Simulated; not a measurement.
# Pnma (COD entry) SnSO4, displaced supercell (96 atoms) in motion, part 2 of 3

Aim: follow Pnma (COD entry) SnSO4, displaced supercell (96 atoms) for a short time with forces from DFT, then look at structure and electrons in the last frame.

Kohn-Sham DFT, PBE, PAW (set soft_2), plane waves.

The cell: 16 Sn, 16 S and 64 O. Only the Γ point is sampled, in a cell whose shortest periodic width is 9 Å.

So far. Step 2 (Single point at the start): The r.m.s. force component of 0.95 eV/Å and the pressure of -0.51 GPa set the starting point.

## (3) Dynamics at 400 K

A Nosé–Hoover thermostat steers the temperature while disturbing the dynamics little. The time step is 1.0 fs.

The input, input.yaml:

```yaml
crystal:
  lattice:
    - [8.799, 0.0, 0.0]
    - [0.0, 10.638, 0.0]
    - [0.0, 0.0, 14.23]
  atoms:
    [... the 96 atom lines of step 2 ...]
kpoints:
  mp_grid: { grid: [1, 1, 1] }
hamiltonian:
  xc: pbe
scf:
  occupations: { method: fermi_dirac, width: 0.05 }
output:
  forces: true
  stress: true
md:
  timestep: 1.0
  n_steps: 190
  ensemble: nvt_nose_hoover
  temperature: 400
  initial_velocities: maxwell_boltzmann
  seed: 6928
```

Started as:

```sh
$ dft run input.yaml --threads 4 --pin off --max-ram 8192MiB --backend cpu --events-out ev --progress --plain --runs-dir out
```

Numbers of over 12 decimals in the logs are rounded to 6 here.

What it wrote:

```text
Warning: md: disabling space-group detection — thermal motion breaks the input geometry's symmetry, so no spatial operation reduces the k-mesh or symmetrises the density; time reversal is kept, so that k and −k are solved as one point where they differ and the mesh holds both, and exact exchange and, on two spinor components, a DFT+U term hold to it where the run has them: [...]
Warning: output.stress: scf.convergence.dr2_threshold = 9.6e-8 eV (the default of an md: trajectory) is looser than the 9.6e-9 eV advised for a printed stress (1e-10 eV for each atom of the cell: 96). What an SCF threshold leaves in a stress goes as its square root, and in the free energy as the threshold itself, and one threshold admits the most on a small cell: [...]
[...]
Crystal: 96 atoms, lattice volume = 1331.982 Å³
Basis set: ecut = 420 eV, 25989 PW (Γ), exchange–correlation on 120×144×192 points (8 copies of the dense FFT grid, shifted against one another)
Bands: 448, of which v1, the nominal top of the filled ones, is band 352 counted from 1 (351 counted from 0)
Symmetry: 1 space group operations
k-points: 1
[...]
SCF iter   1: F=—  HF=-147103.607913 eV  |F-HF|=—  |Δ(HF+E_count)|=         —  Δρ=2.89e-3  dr2=1.35e-1  ethr=1.77e-3  ⟨swp⟩=5.0  Hψ=1962  notcnv=0  defer=52
[...]
SCF iter   9: F=-147103.570468 eV  HF=-147103.570468 eV  |F-HF|=1.62e-8  |Δ(HF+E_count)|=   1.02e-7  Δρ=1.32e-6  dr2=2.00e-8  ethr=1.36e-11  ⟨swp⟩=2.0  Hψ=1385  notcnv=0
SCF 1 converged in 9 iterations: F = -147103.570468 eV  dr2 = 2.00e-8
[...]
md step     0: t =     0.00 fs  T =   400.0 K  F+E_penalty+E_count = -147103.57046841 eV  E_kin = 4.911880 eV  conserved = -147098.65858845 eV  P_inst = -0.1158 GPa  (9 SCF iters)
[... from here on, the SCF cycles and remarks between the steps are left out ...]
md step     1: t =     1.00 fs  T =   399.4 K  F+E_penalty+E_count = -147103.56334623 eV  E_kin = 4.904929 eV  conserved = -147098.65841704 eV  P_inst = -0.0763 GPa  (8 SCF iters)
md step     2: t =     2.00 fs  T =   400.0 K  F+E_penalty+E_count = -147103.57025668 eV  E_kin = 4.911865 eV  conserved = -147098.65839295 eV  P_inst = -0.0020 GPa  (8 SCF iters)
md step     3: t =     3.00 fs  T =   401.7 K  F+E_penalty+E_count = -147103.59174625 eV  E_kin = 4.933180 eV  conserved = -147098.65856850 eV  P_inst = 0.1050 GPa  (8 SCF iters)
md step     4: t =     4.00 fs  T =   404.4 K  F+E_penalty+E_count = -147103.62527228 eV  E_kin = 4.966321 eV  conserved = -147098.65895030 eV  P_inst = 0.2425 GPa  (8 SCF iters)
md step     5: t =     5.00 fs  T =   407.6 K  F+E_penalty+E_count = -147103.66514598 eV  E_kin = 5.005637 eV  conserved = -147098.65949242 eV  P_inst = 0.4079 GPa  (4 SCF iters)
md step     6: t =     6.00 fs  T =   410.7 K  F+E_penalty+E_count = -147103.70325793 eV  E_kin = 5.043095 eV  conserved = -147098.66011193 eV  P_inst = 0.5987 GPa  (4 SCF iters)
md step     7: t =     7.00 fs  T =   412.8 K  F+E_penalty+E_count = -147103.73035990 eV  E_kin = 5.069530 eV  conserved = -147098.66071800 eV  P_inst = 0.8114 GPa  (4 SCF iters)
md step     8: t =     8.00 fs  T =   413.4 K  F+E_penalty+E_count = -147103.73750937 eV  E_kin = 5.076072 eV  conserved = -147098.66123161 eV  P_inst = 1.0418 GPa  (3 SCF iters)
md step     9: t =     9.00 fs  T =   411.7 K  F+E_penalty+E_count = -147103.71736874 eV  E_kin = 5.055458 eV  conserved = -147098.66157837 eV  P_inst = 1.2848 GPa  (4 SCF iters)
md step    10: t =    10.00 fs  T =   407.4 K  F+E_penalty+E_count = -147103.66533663 eV  E_kin = 5.003166 eV  conserved = -147098.66168409 eV  P_inst = 1.5337 GPa  (8 SCF iters)
md step    11: t =    11.00 fs  T =   400.5 K  F+E_penalty+E_count = -147103.58067986 eV  E_kin = 4.918550 eV  conserved = -147098.66147317 eV  P_inst = 1.7808 GPa  (4 SCF iters)
md step    12: t =    12.00 fs  T =   391.4 K  F+E_penalty+E_count = -147103.46769985 eV  E_kin = 4.805991 eV  conserved = -147098.66088420 eV  P_inst = 2.0171 GPa  (4 SCF iters)
md step    13: t =    13.00 fs  T =   380.8 K  F+E_penalty+E_count = -147103.33650153 eV  E_kin = 4.675599 eV  conserved = -147098.65993536 eV  P_inst = 2.2329 GPa  (4 SCF iters)
md step    14: t =    14.00 fs  T =   369.9 K  F+E_penalty+E_count = -147103.20253975 eV  E_kin = 4.542703 eV  conserved = -147098.65877537 eV  P_inst = 2.4181 GPa  (3 SCF iters)
md step    15: t =    15.00 fs  T =   360.4 K  F+E_penalty+E_count = -147103.08424782 eV  E_kin = 4.425489 eV  conserved = -147098.65767180 eV  P_inst = 2.5634 GPa  (4 SCF iters)
md step    16: t =    16.00 fs  T =   353.5 K  F+E_penalty+E_count = -147102.99889250 eV  E_kin = 4.340939 eV  conserved = -147098.65692828 eV  P_inst = 2.6615 GPa  (4 SCF iters)
md step    17: t =    17.00 fs  T =   350.2 K  F+E_penalty+E_count = -147102.95795937 eV  E_kin = 4.300339 eV  conserved = -147098.65675587 eV  P_inst = 2.7082 GPa  (3 SCF iters)
md step    18: t =    18.00 fs  T =   350.7 K  F+E_penalty+E_count = -147102.96400821 eV  E_kin = 4.306238 eV  conserved = -147098.65717180 eV  P_inst = 2.7033 GPa  (3 SCF iters)
md step    19: t =    19.00 fs  T =   354.4 K  F+E_penalty+E_count = -147103.01042463 eV  E_kin = 4.352204 eV  conserved = -147098.65799685 eV  P_inst = 2.6503 GPa  (4 SCF iters)
md step    20: t =    20.00 fs  T =   360.4 K  F+E_penalty+E_count = -147103.08403123 eV  E_kin = 4.425328 eV  conserved = -147098.65895914 eV  P_inst = 2.5560 GPa  (8 SCF iters)
md step    21: t =    21.00 fs  T =   367.3 K  F+E_penalty+E_count = -147103.16916714 eV  E_kin = 4.510186 eV  conserved = -147098.65981498 eV  P_inst = 2.4289 GPa  (4 SCF iters)
md step    22: t =    22.00 fs  T =   374.0 K  F+E_penalty+E_count = -147103.25149176 eV  E_kin = 4.592573 eV  conserved = -147098.66041759 eV  P_inst = 2.2786 GPa  (3 SCF iters)
md step    23: t =    23.00 fs  T =   379.6 K  F+E_penalty+E_count = -147103.32039934 eV  E_kin = 4.661912 eV  conserved = -147098.66072310 eV  P_inst = 2.1143 GPa  (4 SCF iters)
[...]
md step   183: t =   183.00 fs  T =   357.2 K  F+E_penalty+E_count = -147101.82025209 eV  E_kin = 4.386604 eV  conserved = -147098.65637516 eV  P_inst = 1.5698 GPa  (4 SCF iters)
md step   184: t =   184.00 fs  T =   357.2 K  F+E_penalty+E_count = -147101.81344007 eV  E_kin = 4.385826 eV  conserved = -147098.65662161 eV  P_inst = 1.8149 GPa  (4 SCF iters)
md step   185: t =   185.00 fs  T =   357.7 K  F+E_penalty+E_count = -147101.81426213 eV  E_kin = 4.392589 eV  conserved = -147098.65697411 eV  P_inst = 2.0682 GPa  (4 SCF iters)
md step   186: t =   186.00 fs  T =   358.5 K  F+E_penalty+E_count = -147101.81752234 eV  E_kin = 4.401731 eV  conserved = -147098.65740638 eV  P_inst = 2.3245 GPa  (3 SCF iters)
md step   187: t =   187.00 fs  T =   358.9 K  F+E_penalty+E_count = -147101.81687773 eV  E_kin = 4.406978 eV  conserved = -147098.65784900 eV  P_inst = 2.5789 GPa  (4 SCF iters)
md step   188: t =   188.00 fs  T =   358.5 K  F+E_penalty+E_count = -147101.80589753 eV  E_kin = 4.401991 eV  conserved = -147098.65820036 eV  P_inst = 2.8263 GPa  (3 SCF iters)
md step   189: t =   189.00 fs  T =   356.8 K  F+E_penalty+E_count = -147101.77963701 eV  E_kin = 4.381922 eV  conserved = -147098.65834843 eV  P_inst = 3.0608 GPa  (4 SCF iters)
md step   190: t =   190.00 fs  T =   353.8 K  F+E_penalty+E_count = -147101.73633955 eV  E_kin = 4.345079 eV  conserved = -147098.65821148 eV  P_inst = 3.2761 GPa  (8 SCF iters)
SCF converged after 8 iterations
Free energy (F): -147101.736340 eV
[...]
Internal energy: -147101.736340 eV  (E = F + TS)
E sigma→0 (E₀):  -147101.736340 eV
Fermi energy:    7.382452 eV
[...]
--- Forces (eV/Å), atoms counted from 1 ---
  atom   1  Sn    -0.08485805    -0.39812093    -0.05513882
  atom   2  Sn    -0.43230235     0.50864984     0.35135717
  atom   3  Sn    -0.21436148     0.02975290    -0.29529251
  atom   4  Sn     0.36529420     0.07110145    -0.04572911
  atom   5  S     -1.67391537     0.49988428    -0.59928357
  atom   6  S      2.24564157     0.94910143    -0.87886645
  atom   7  S      0.94482594    -1.41733399    -0.75057931
  atom   8  S      1.34440170     0.01015798    -3.48776420
  atom   9  O     -1.18782688     0.00003094    -0.60119586
  atom  10  O      0.22441239     0.28993192     0.03686151
  atom  11  O      0.48762717     0.30806165     1.06192978
  atom  12  O     -2.03268876    -0.23808193     1.36013140
  atom  13  O      1.13787887    -0.03221467    -0.07160927
  atom  14  O     -0.76040920     0.51358960     0.04897154
[...]
atom  95  O      0.69413751     0.32992583     0.55546659
  atom  96  O      0.38321615    -0.90040521     0.87204234
  max |Σ_I F_I| component: 3.94e-5 eV/Å
--- Stress (GPa, compression-positive) ---
        2.932057      -0.154270       0.619627
       -0.154270       3.327399       0.325944
        0.619627       0.325944       2.512594
  P = ⅓ Tr σ = 2.9240 GPa (29.240 kbar)
--- MD trajectory: 190 steps, t = 0.0 → 190.0 fs ---
  final state: T = 353.8 K   F+E_penalty+E_count = -147101.73633955 eV   E_kin = 4.345079 eV
  conserved energy: peak-to-peak 7.623e-3 eV (7.941e-5 eV/atom) over 190.0 fs
```

Wall time 31 min (4 threads of Arm Neoverse V2, shared host); peak memory 2 GiB.

The program notes that the SCF threshold is loose for the stress and it switched symmetry off.

The trajectory, sampled:

```csv
time (fs),T (K),potential (meV/atom),conserved (meV/atom)
0.0,400,0.0,0.00
13.0,381,2.4,-0.01
25.0,386,1.8,-0.02
38.0,326,9.7,0.01
51.0,305,12.7,0.01
63.0,310,12.7,-0.01
76.0,285,16.9,-0.02
89.0,350,9.9,-0.04
101.0,309,16.7,0.01
114.0,352,13.0,0.02
127.0,336,16.8,0.03
139.0,388,11.3,0.00
152.0,376,13.8,0.00
165.0,301,24.2,0.03
177.0,374,15.7,0.01
190.0,354,19.1,0.00
```

Mean square displacement from the first frame to the last: Sn 0.10 Å², S 0.028 Å², O 0.057 Å².

Table of mean square displacement by time lag:

```csv
time lag (fs),O (Å²),S (Å²),Sn (Å²)
1.0,5.3e-5,3.1e-5,6.9e-6
4.0,8.2e-4,4.8e-4,1.1e-4
8.0,0.00311,0.00173,4.4e-4
12.0,0.00640,0.00332,9.7e-4
16.0,0.0102,0.00478,0.00172
20.0,0.014,0.00588,0.00266
24.0,0.0178,0.00670,0.00378
28.0,0.0216,0.00753,0.00509
32.0,0.0256,0.00874,0.00656
36.0,0.0299,0.0105,0.00819
40.0,0.0343,0.0125,0.00997
44.0,0.0386,0.0147,0.0119
48.0,0.0424,0.0165,0.0139
51.0,0.0450,0.0177,0.0155
55.0,0.0481,0.0189,0.0177
59.0,0.0510,0.0202,0.0200
63.0,0.0541,0.0218,0.0224
67.0,0.0574,0.0237,0.0248
71.0,0.0610,0.0260,0.0273
75.0,0.0648,0.0284,0.0299
79.0,0.0685,0.0303,0.0325
83.0,0.0717,0.0317,0.0351
87.0,0.0745,0.0325,0.0378
91.0,0.0768,0.0328,0.0404
95.0,0.0786,0.0329,0.0431
```

Over the second half of 190 fs the temperature averages 353 K with swings of 28 K r.m.s. The conserved energy stays within 0.079 meV/atom, peak to peak. From first frame to last Sn has the largest mean square displacement, 0.10 Å² at the end; the farthest move is 0.59 Å. The run spans 0.19 ps, too short for its means to be equilibrium values.

## (4) Distances and neighbours late in the run

The g(r) is a mean over the second half.

Density 4.28 g/cm³, 13.87 Å³ an atom.

Mean of 13 frames. Pair distribution functions g(r), in bins of 0.2 Å:

```csv
r (Å),total,O-O,O-S,O-Sn,S-S,S-Sn,Sn-Sn
1.40,1.73,0.00,7.80,0.00,0.00,0.00,0.00
1.60,1.54,0.00,6.95,0.00,0.00,0.00,0.00
1.80,0.00,0.00,0.00,0.00,0.00,0.00,0.00
2.00,0.00,0.00,0.00,0.00,0.00,0.00,0.00
2.20,0.33,0.01,0.00,1.46,0.00,0.00,0.00
2.40,2.07,3.40,0.00,2.53,0.00,0.00,0.00
2.60,0.61,0.92,0.00,0.92,0.00,0.00,0.00
2.80,0.75,0.90,0.00,1.56,0.00,0.00,0.00
3.00,1.27,1.53,0.11,2.41,0.00,0.48,0.00
3.20,1.45,1.67,0.49,1.83,0.00,3.44,0.00
3.40,1.01,0.80,1.14,0.98,0.00,3.28,0.00
3.60,0.68,0.38,0.73,0.70,0.00,3.47,0.00
3.80,0.68,0.46,0.98,0.25,1.06,3.20,0.00
4.00,0.91,0.54,1.80,0.46,2.81,1.50,0.17
4.20,1.18,0.65,2.53,0.89,0.39,1.44,1.46
4.40,1.25,1.05,1.48,1.15,1.83,0.54,4.37
4.60,1.09,1.27,0.47,1.35,1.36,0.18,2.92
4.80,0.89,1.01,0.38,1.46,0.03,0.00,0.90
5.00,0.93,1.28,0.11,1.42,0.18,0.12,0.29
5.20,1.17,1.72,0.37,0.87,2.52,0.49,1.13
5.40,1.30,1.53,1.41,0.37,4.93,0.56,2.00
5.60,1.00,1.05,1.85,0.28,1.41,0.02,0.89
5.80,0.82,0.77,1.54,0.53,0.13,0.05,0.25
6.00,0.77,0.69,1.18,0.79,0.00,0.10,0.88
6.20,0.84,0.62,1.06,1.16,0.00,0.91,0.93
6.40,0.92,0.58,1.31,1.19,0.00,1.16,1.29
6.60,1.04,0.70,1.53,1.18,0.22,1.74,0.91
6.80,1.08,1.18,0.61,1.19,0.91,1.73,1.41
```

(Continued in part 3 of 3.)

[Logs are printed without paths, hosts, clocks, repeated set-up lines and the standing remarks that a program may print on its own settings, such as how far it seeks lower states.]

[Hosts, paths, dates, database ids (printed as entryN), source tags and the programs' standing remarks are cut or masked in the printed files.]
